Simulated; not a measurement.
**Screening in CaTiO3 (I4/mcm)**

How strongly does CaTiO3 (I4/mcm) screen? Routes: perturbation theory, a sum over states and the RPA step of G0W0.

Program: an electronic-structure code. Level of theory: linear response on LDA, plane waves, PAW. Results are calculated unless marked as measured.

**1. Starting point**

The structure is tetragonal, space group I4/mcm (No. 140). Conventional cell: a = 5.498 Å, b = 5.498 Å, c = 7.783 Å, α = 90.00°, β = 90.00°, γ = 90.00°. Nearest to Ca lie 12 O at 2.63 to 2.87 Å. Ti has 6 O at 1.95 Å nearest. Nearest to O lie 2 Ti at 1.95 Å and 4 Ca at 2.75 Å. Nearest to O lie 2 Ti at 1.95 Å and 4 Ca at 2.63 to 2.87 Å. Farther neighbours and most contacts between anions are not listed.

The cell and positions come from the Crystallography Open Database and are kept as given unless a step says otherwise. The default PAW set here is soft_2. Its files were made with PBE.

**2. Response to a homogeneous field**

The response to a uniform field gives ε∞, a yardstick for the screening that GW builds on its mesh.

This step: dielectric response by perturbation theory, LDA, plane waves, PAW.

File input.yaml:

```yaml
crystal:
  lattice:
    - [-2.7492, 2.7492, 3.8914]
    - [2.7492, -2.7492, 3.8914]
    - [2.7492, 2.7492, -3.8914]
  atoms:
    - { symbol: Ca, position: [0.75, 0.25, 0.5] }
    - { symbol: Ca, position: [0.25, 0.75, 0.5] }
    - { symbol: Ti, position: [0.0, 0.0, 0.0] }
    - { symbol: Ti, position: [0.5, 0.5, 0.0] }
    - { symbol: O, position: [0.25, 0.25, 0.0] }
    - { symbol: O, position: [0.75, 0.75, 0.0] }
    - { symbol: O, position: [0.7284, 0.2284, 0.9568] }
    - { symbol: O, position: [0.2284, 0.2716, 0.5] }
    - { symbol: O, position: [0.2716, 0.7716, 0.0432] }
    - { symbol: O, position: [0.7716, 0.7284, 0.5] }
kpoints:
  mp_grid: { grid: [6, 6, 6] }
hamiltonian:
  xc: lda
scf:
  occupations: { method: fixed }
dielectric: {}
```

On the command line:

```
$ dft run input.yaml --threads 3 --pin off --max-ram 64512MiB --backend cuda --events-out ev --progress --plain --runs-dir out --devices 1 --max-vram 24GiB  # rebuilt from the run's record
```

Numbers of over 12 decimals in the logs are rounded to 6 here.

Output:

```text
GPUs: using 1 of 1 available (devices: 1).
Engine: dft, x86_64-unknown-linux-gnu
Pseudopotentials: kind: paw
Pseudopotential: Ca, paw, valence charge 10, recommended cutoff 420 eV (normal), Ca.paw
Pseudopotential: Ti, paw, valence charge 12, recommended cutoff 420 eV (normal), Ti.paw
Pseudopotential: O, paw, valence charge 6, recommended cutoff 420 eV (normal), O.paw
Functional definition: SPW92
  exchange = slater_x
  correlation = pw_c
device memory: the entry about to start is reckoned to put 5.6 GiB on a device that reports 66.8 GiB free (of which the cap on the GPU budget leaves the run 24.0 GiB)
GPU FFT provider: cuFFT
GPU libraries: cuBLAS 13.8.2, cuFFT 12.4.0, cuSOLVER 12.3.4
Crystal: 10 atoms, lattice volume = 117.646 Å³
Basis set: ecut = 420 eV, 2277 PW (Γ), exchange–correlation on 80×80×80 points (8 copies of the dense FFT grid, shifted against one another)
Bands: 50, of which v1, the nominal top of the filled ones, is band 40 counted from 1 (39 counted from 0)
Symmetry: 16 space group operations
k-points: 68 of 216 (irreducible under 2 space group operations, time reversal used)
Non-local potential: Ca, projectors of the file, l = 0: 3, l = 1: 2, l = 2: 2
Non-local potential: Ti, projectors of the file, l = 0: 3, l = 1: 2, l = 2: 3, l = 3: 1
Non-local potential: O, projectors of the file, l = 0: 2, l = 1: 2, l = 2: 1
PAW form: soft (Blöchl's): semilocal exchange-correlation on the pseudo side does not see the compensation charge
PAW frozen core: Ca, regenerated for the run's functional, and the local potential with it (the file was generated under x = pbe(κ = 0.804, μ = 0.219515), c = pbe(β = 0.066725))
PAW frozen core: Ti, regenerated for the run's functional, and the local potential with it (the file was generated under x = pbe(κ = 0.804, μ = 0.219515), c = pbe(β = 0.066725))
PAW frozen core: O, regenerated for the run's functional, and the local potential with it (the file was generated under x = pbe(κ = 0.804, μ = 0.219515), c = pbe(β = 0.066725))
PAW one-centre angular grid: Ca, 110 points (default); XC on 64 Gauss nodes
PAW one-centre angular grid: Ti, 590 points (default); XC on 64 Gauss nodes
PAW one-centre angular grid: O, 110 points (default); XC on 64 Gauss nodes
Initial density: superposition of atomic densities (neutral atoms: chi_scale 0, normalization atom), corrected by the library's trained network
Initial wavefunctions: pseudopotential atomic-orbital guess
GPU buffer pool allocated for 64000 grid points (all kernels)
GPU transforms: local potential and band sums: pruned to the plane-wave sphere, on 40×40×40
Functional: x = slater, c = lda
SCF iter   1: F=—  HF=-11794.521435 eV  |F-HF|=—  |Δ(HF+E_count)|=         —  Δρ=2.02e-2  dr2=4.63e-1  ethr=1.77e-3  ⟨swp⟩=4.1  Hψ=12525  notcnv=0  defer=391
preconditioner: auto → Resta (q_TF=auto, 2.558 Å⁻¹)  ε∞=5.2  [insulator: Δε(μ)=1.600 eV  Ē_g=12.888 eV  n_scr=26 (ndim 8)  ℏωp=26.5 eV  f_vac=0.001  ε∞_Penn≈5.2]
SCF iter   2: F=—  HF=-11794.443787 eV  |F-HF|=—  |Δ(HF+E_count)|=   7.76e-2  Δρ=1.06e-2  dr2=1.04e-1  ethr=5.79e-4  ⟨swp⟩=2.1  Hψ=5550  notcnv=0  defer=449
SCF iter   3: F=—  HF=-11794.423128 eV  |F-HF|=—  |Δ(HF+E_count)|=   2.07e-2  Δρ=3.06e-3  dr2=8.08e-3  ethr=1.30e-4  ⟨swp⟩=2.6  Hψ=4628  notcnv=0  defer=522
SCF iter   4: F=—  HF=-11794.420980 eV  |F-HF|=—  |Δ(HF+E_count)|=   2.15e-3  Δρ=7.61e-4  dr2=4.85e-4  ethr=1.01e-5  ⟨swp⟩=2.5  Hψ=5157  notcnv=0  defer=525
SCF iter   5: F=—  HF=-11794.420641 eV  |F-HF|=—  |Δ(HF+E_count)|=   3.39e-4  Δρ=1.04e-4  dr2=1.20e-5  ethr=6.06e-7  ⟨swp⟩=2.4  Hψ=5271  notcnv=0  defer=379
SCF iter   6: F=—  HF=-11794.420668 eV  |F-HF|=—  |Δ(HF+E_count)|=   2.70e-5  Δρ=5.48e-5  dr2=2.93e-6  ethr=1.50e-8  ⟨swp⟩=2.0  Hψ=4622  notcnv=0  defer=276
SCF iter   7: F=—  HF=-11794.420668 eV  |F-HF|=—  |Δ(HF+E_count)|=   1.96e-7  Δρ=3.46e-5  dr2=1.19e-6  ethr=3.67e-9  ⟨swp⟩=2.0  Hψ=4760  notcnv=0  defer=276
SCF iter   8: F=—  HF=-11794.420668 eV  |F-HF|=—  |Δ(HF+E_count)|=   2.14e-7  Δρ=8.00e-6  dr2=6.78e-8  ethr=1.48e-9  ⟨swp⟩=2.0  Hψ=4359  notcnv=0  defer=276
SCF iter   9: F=—  HF=-11794.420668 eV  |F-HF|=—  |Δ(HF+E_count)|=   7.92e-9  Δρ=1.32e-6  dr2=1.80e-9  ethr=8.48e-11  ⟨swp⟩=2.0  Hψ=4519  notcnv=0  defer=276
SCF iter  10: F=-11794.420668 eV  HF=-11794.420668 eV  |F-HF|=1.09e-11  |Δ(HF+E_count)|=  7.28e-11  Δρ=1.41e-7  dr2=2.30e-11  ethr=1.00e-12  ⟨swp⟩=13.9  Hψ=16922  notcnv=0
SCF 1 converged in 10 iterations: F = -11794.420668 eV  dr2 = 2.30e-11
  greatest PAW one-centre occupation: 0.999 electrons in one spin orbital (limit 2), on the Ti atom at site 3 (counted from 0), in its partial waves of l = 0
the response reads at least the filled bands of the reference SCF and the lowest empty band at each k-point, and that SCF's band table does not vouch for those bands. The notice of the band table in this run's record says why
device memory: the entry about to start is reckoned to put 0.8 GiB on a device that reports 66.7 GiB free (of which the cap on the GPU budget leaves the run 23.9 GiB)
NSCF: frozen V_eff on 1 k-points
device memory: the entry about to start is reckoned to put 0.8 GiB on a device that reports 66.7 GiB free (of which the cap on the GPU budget leaves the run 23.9 GiB)
NSCF: frozen V_eff on 1 k-points
device memory: the entry about to start is reckoned to put 0.8 GiB on a device that reports 66.7 GiB free (of which the cap on the GPU budget leaves the run 23.9 GiB)
NSCF: frozen V_eff on 1 k-points
device memory: the entry about to start is reckoned to put 0.1 GiB (of the 0.2 GiB reckoned in all, the device holds 0.1 GiB already) on a device that reports 66.9 GiB free (of which the cap on the GPU budget leaves the run 23.9 GiB)
device memory: the entry about to start is reckoned to put 2.4 GiB (of the 2.5 GiB reckoned in all, the device holds 0.1 GiB already) on a device that reports 66.9 GiB free (of which the cap on the GPU budget leaves the run 23.9 GiB)
DFPT response loops at Γ: preconditioner auto → Resta (q_TF=auto, 2.558 Å⁻¹)  ε∞=5.7 (no band partly filled); β = 1.00, the filter's whole step (`scf.mixing.beta` (0.50) is not read by the response loops at its default; to damp them type it under 1.00, their step now; it binds the ground state too); Broyden in place of MSR1
── the response to a field inside a basis, on 6×6×6 k-points: an SCF that follows is theirs, and a resumed run solves both again ──
device memory: the entry about to start is reckoned to put 0.4 GiB on a device that reports 69.0 GiB free (of which the cap on the GPU budget leaves the run 23.9 GiB)
GPU FFT provider: cuFFT
GPU libraries: cuBLAS 13.8.2, cuFFT 12.4.0, cuSOLVER 12.3.4
Bands: 41, of which v1, the nominal top of the filled ones, is band 40 counted from 1 (39 counted from 0)
k-points: 28 of 216
Initial density: handed on by an earlier stage of this run
Initial wavefunctions: pseudopotential atomic-orbital guess (no wavefunctions were taken with the density)
GPU buffer pool allocated for 64000 grid points (all kernels)
GPU transforms: band sums: pruned to the plane-wave sphere, on 40×40×40
Eigensolver: Dense (28 Hₖ)
SCF iter   1: F=—  HF=-11794.266916 eV  |F-HF|=—  |Δ(HF+E_count)|=         —  Δρ=5.33e-4  dr2=9.71e-5  ethr=1.00e-1
preconditioner: auto → Resta (q_TF=auto, 2.558 Å⁻¹)  ε∞=6.6  [insulator: Δε(μ)=1.920 eV  Ē_g=11.251 eV  n_scr=26 (ndim 8)  ℏωp=26.5 eV  f_vac=0.000  ε∞_Penn≈6.6]
SCF iter   2: F=—  HF=-11794.266927 eV  |F-HF|=—  |Δ(HF+E_count)|=   1.04e-5  Δρ=2.62e-4  dr2=3.78e-5  ethr=1.21e-7
SCF iter   3: F=—  HF=-11794.266933 eV  |F-HF|=—  |Δ(HF+E_count)|=   6.49e-6  Δρ=1.39e-4  dr2=1.06e-5  ethr=4.73e-8
SCF iter   4: F=—  HF=-11794.266934 eV  |F-HF|=—  |Δ(HF+E_count)|=   3.60e-7  Δρ=2.27e-5  dr2=4.96e-7  ethr=1.32e-8
SCF iter   5: F=-11794.266934 eV  HF=-11794.266934 eV  |F-HF|=2.29e-8  |Δ(HF+E_count)|=   8.03e-9  Δρ=6.19e-6  dr2=5.19e-8  ethr=6.20e-10
SCF 1 converged in 5 iterations: F = -11794.266934 eV  dr2 = 5.19e-8
device memory: the entry about to start is reckoned to put 0.1 GiB (of the 0.2 GiB reckoned in all, the device holds 0.1 GiB already) on a device that reports 68.9 GiB free (of which the cap on the GPU budget leaves the run 23.8 GiB)
device memory: the entry about to start is reckoned to put 2.4 GiB on a device that reports 68.8 GiB free (of which the cap on the GPU budget leaves the run 23.7 GiB)
DFPT response loops at Γ: preconditioner auto → Resta (q_TF=auto, 2.558 Å⁻¹)  ε∞=5.6 (no band partly filled); β = 1.00, the filter's whole step (`scf.mixing.beta` (0.50) is not read by the response loops at its default; to damp them type it under 1.00, their step now; it binds the ground state too); Broyden in place of MSR1
SCF converged after 10 iterations
Free energy (F): -11794.420668 eV
Harris-Foulkes:  -11794.420668 eV  (|F-HF|=1.09e-11)
Internal energy: -11794.420668 eV  (E = F + TS)
E sigma→0 (E₀):  -11794.420668 eV
Fermi energy:    8.579663 eV
--- Per-component energies (eV) ---
  E_band       = -601.725039
  E_kinetic    = 2141.708599
  E_local      = -4965.302718  (includes V_loc(G=0)·N_el)
  E_nonlocal   = 443.410980
  E_hartree    = 1806.021715
  E_xc         = -902.943196
  E_vxc        = -1148.162203  (∫ρ·V_xc dr)
  E_paw        = -4506.202268  (= ΣΔE_a)
  E_vpaw       = -685.438350  (= ΣTr[D̂ρ^β])
  E_aug_tail   = 0.015250  (compensation charges beyond the density's cutoff)
  E_ewald      = -5812.928791
  E_core_change = 1.799761  (= ΣΔE_core)
  E_smearing   = -0.000000  (= −TS)
  E_closure    = -0.000000  (closes the sum)
  Σ components = -11794.420668   (vs F -11794.420668, Δ=0.00e0)
--- Band table (eV; the first three rows and the last of 68) ---
  k-point 0: bands = [... 36 lower, 8.1743, 8.4543, 8.5797, 8.5797, 10.4428, 10.4428, 10.4489, 12.6994, ... 6 higher]
  k-point 1: bands = [... 36 lower, 8.0375, 8.2259, 8.2625, 8.5790, 10.4754, 11.0031, 11.0245, 12.6788, ... 6 higher]
  k-point 2: bands = [... 36 lower, 7.4911, 7.9153, 7.9230, 8.5461, 10.5509, 11.9227, 11.9406, 12.4189, ... 6 higher]
  k-point 67: bands = [... 36 lower, 6.8804, 7.9201, 7.9201, 8.4649, 10.6221, 12.2837, 12.2837, 12.4762, ... 6 higher]
--- Dielectric response (ions clamped): 3 representative field directions + reference, inside a basis on a mesh of 216 k-points (Σ response iterations 18) ---
  ε∞ (high-frequency dielectric tensor):
        6.390676     0.000000     0.000000
        0.000000     6.390676     0.000000
        0.000000     0.000000     6.438170
  Born effective charges Z* (e; rows j = field, columns β = displacement):
    site 0:
         2.54261    0.00000    0.00000
        -0.00000    2.54261   -0.00000
        -0.00000   -0.00000    2.58234
    site 1:
         2.54261    0.00000    0.00000
        -0.00000    2.54261   -0.00000
        -0.00000   -0.00000    2.58234
    site 2:
         7.25399   -0.28841    0.00000
         0.28841    7.25399   -0.00000
        -0.00000    0.00000    7.32865
    site 3:
         7.25399    0.28841    0.00000
        -0.28841    7.25399    0.00000
         0.00000   -0.00000    7.32865
    site 4:
        -2.00365    0.00000    0.00000
        -0.00000   -2.00365   -0.00000
         0.00000    0.00000   -5.83707
    site 5:
        -2.00365    0.00000    0.00000
        -0.00000   -2.00365    0.00000
         0.00000    0.00000   -5.83707
    site 6:
        -3.89647    1.88092   -0.00000
         1.88092   -3.89647    0.00000
         0.00000   -0.00000   -2.03696
    site 7:
        -3.89647   -1.88092    0.00000
        -1.88092   -3.89647    0.00000
        -0.00000    0.00000   -2.03696
    site 8:
        -3.89647    1.88092    0.00000
         1.88092   -3.89647    0.00000
        -0.00000   -0.00000   -2.03696
    site 9:
        -3.89647   -1.88092   -0.00000
        -1.88092   -3.89647   -0.00000
        -0.00000   -0.00000   -2.03696
  Z* charge neutrality: 6.914e-3 e pre-enforcement
  solved inside a basis spanned on kpoints, on 6×6×6 k-points, its susceptibility summed on 8×8×10: ε∞ is read to err by 3.0e-2, Z* by 5.0e-2 e (field_mesh: kpoints solves on kpoints); Z* is corrected for what the basis lacks
```

Wall time 36 s (1 × NVIDIA H100 80GB HBM3 (shared by 3 runs) with 3 threads of AMD EPYC 7R13 (Zen 3), shared host); peak memory 2.4 GiB; 85 s of CPU time.

Numbers from this step:

- stated error of ε∞: 0.03

One over ε∞ averages 0.16, under the quarter of exact exchange in PBE0, which by this rule of thumb may open the gap too far.

High-frequency dielectric tensor:

```
6.39 0.00 0.00
0.00 6.39 0.00
0.00 0.00 6.44
```

Born effective charge (e), principal values of the symmetric part by kind of site:

```csv
atom,atoms with these values,low,middle,high,mean
Ca1,2,2.54,2.54,2.58,2.56
Ti3,2,7.25,7.25,7.33,7.28
O5,2,-5.84,-2.00,-2.00,-3.28
O7,4,-5.78,-2.04,-2.02,-3.28
```

In full for Ca1:

```
2.54 0.00 0.00
0.00 2.54 0.00
0.00 0.00 2.58
```

**3. Independent-particle spectrum**

The independent-particle spectrum shows where the oscillator strength lies, before excitons and local fields.

This step: independent-particle optics on LDA, plane waves, PAW.

input.yaml: that of step 2 with these lines changed.

```diff
@@ -22,2 +22,4 @@
   occupations: { method: fixed }
-dielectric: {}
+  n_extra_bands: 80
+output:
+  optics: { e_range: [0, 25], de: 0.1, sigma: 0.2 }
```

Output:

```text
[...]
GPUs: using 1 of 1 available (devices: 1).
[...]
GPU FFT provider: cuFFT
GPU libraries: cuBLAS 13.8.2, cuFFT 12.4.0, cuSOLVER 12.3.4
Crystal: 10 atoms, lattice volume = 117.646 Å³
Basis set: ecut = 420 eV, 2277 PW (Γ)
Bands: 120, of which v1, the nominal top of the filled ones, is band 40 counted from 1 (39 counted from 0)
Symmetry: 16 space group operations
[...]
k-points: 30 of 216
[...]
GPU buffer pool allocated for 64000 grid points (all kernels)
[...]
SCF iter   1: F=—  HF=-11794.520855 eV  |F-HF|=—  |Δ(HF+E_count)|=         —  Δρ=2.02e-2  dr2=4.63e-1  ethr=1.77e-3  ⟨swp⟩=4.0  Hψ=13518  notcnv=0  defer=2224
[...]
SCF iter  11: F=-11794.420664 eV  HF=-11794.420664 eV  |F-HF|=0.00e0  |Δ(HF+E_count)|=  7.28e-12  Δρ=9.34e-9  dr2=6.53e-14  ethr=1.00e-12  ⟨swp⟩=12.1  Hψ=27384  notcnv=0
SCF 1 converged in 11 iterations: F = -11794.420664 eV  dr2 = 6.53e-14
[...]
Optics k sum: 0 of 30 k-points
Optics k sum: 2 of 30 k-points
[...]
Optics k sum: 30 of 30 k-points
[...]
SCF converged after 11 iterations
Free energy (F): -11794.420664 eV
[...]
Internal energy: -11794.420664 eV  (E = F + TS)
E sigma→0 (E₀):  -11794.420664 eV
Fermi energy:    8.579663 eV
[...]
--- Band table (eV; the first three rows and the last of 30) ---
  k-point 0: bands = [... 36 lower, 8.1743, 8.4543, 8.5797, 8.5797, 10.4428, 10.4428, 10.4489, 12.6994, ... 76 higher]
  k-point 1: bands = [... 36 lower, 8.0375, 8.2259, 8.2625, 8.5790, 10.4754, 11.0031, 11.0245, 12.6788, ... 76 higher]
  k-point 2: bands = [... 36 lower, 7.4911, 7.9153, 7.9230, 8.5461, 10.5509, 11.9227, 11.9406, 12.4189, ... 76 higher]
  k-point 29: bands = [... 36 lower, 6.8804, 7.9201, 7.9201, 8.4649, 10.6221, 12.2837, 12.2837, 12.4762, ... 76 higher]
```

Wall time 24 s (1 × NVIDIA H100 80GB HBM3 (shared by 3 runs) with 3 threads); peak memory 2.4 GiB; 49 s of CPU time.

Numbers from this step:

* ε∞ without local fields (xx, yy, zz): 6.586, 6.586, 6.633
* electrons in the f-sum (xx, yy, zz): 50.69, 50.69, 50.77
* bands in the explicit sum (the static value is completed to all bands): 120

The sum gives ε∞ = 6.59 and 6.63 without local fields.

Independent particles, no local fields, Gaussian width 0.2 eV. The ε₂ by photon energy; read off at these points:

```csv
photon energy (eV),xx=yy,zz
1.0,0,0
2.0,0.0323,0.0763
3.0,4.09,4.14
4.0,7.98,7.99
4.3,9.86,10.2
5.0,4.53,4.29
6.0,4.34,4.67
6.8,6.60,6.60
7.0,6.55,6.36
8.0,4.91,5.09
9.0,2.62,2.53
10.0,3.09,3.12
11.0,1.21,1.26
12.0,0.836,0.910
13.0,1.40,1.32
14.0,0.543,0.508
15.0,0.700,0.598
16.0,1.50,1.44
17.0,1.24,1.15
18.0,1.31,1.39
19.0,1.56,1.58
19.7,2.40,2.38
20.0,2.05,1.92
21.0,1.07,0.947
22.0,0.818,1.000
23.0,0.789,0.761
24.0,0.813,0.783
25.0,0.712,0.729
```

(Part 1 of 2 ends here.)

[Paths, hosts, dates, memory and timing lines, banners, echoed tables and standing remarks are left out of the program output.]

[Logs are printed without paths, hosts, clocks, repeated set-up lines and the standing remarks that a program may print on its own settings, such as how far it seeks lower states.]

[Runs of the session that timed out or met a known fault of the program may be left out.]

[Cells called generated may have been cut or substituted from an entry of the Crystallography Open Database or the Materials Project.]

[Hosts, paths, dates, database ids (printed as entryN), source tags and the programs' standing remarks are cut or masked in the printed files.]
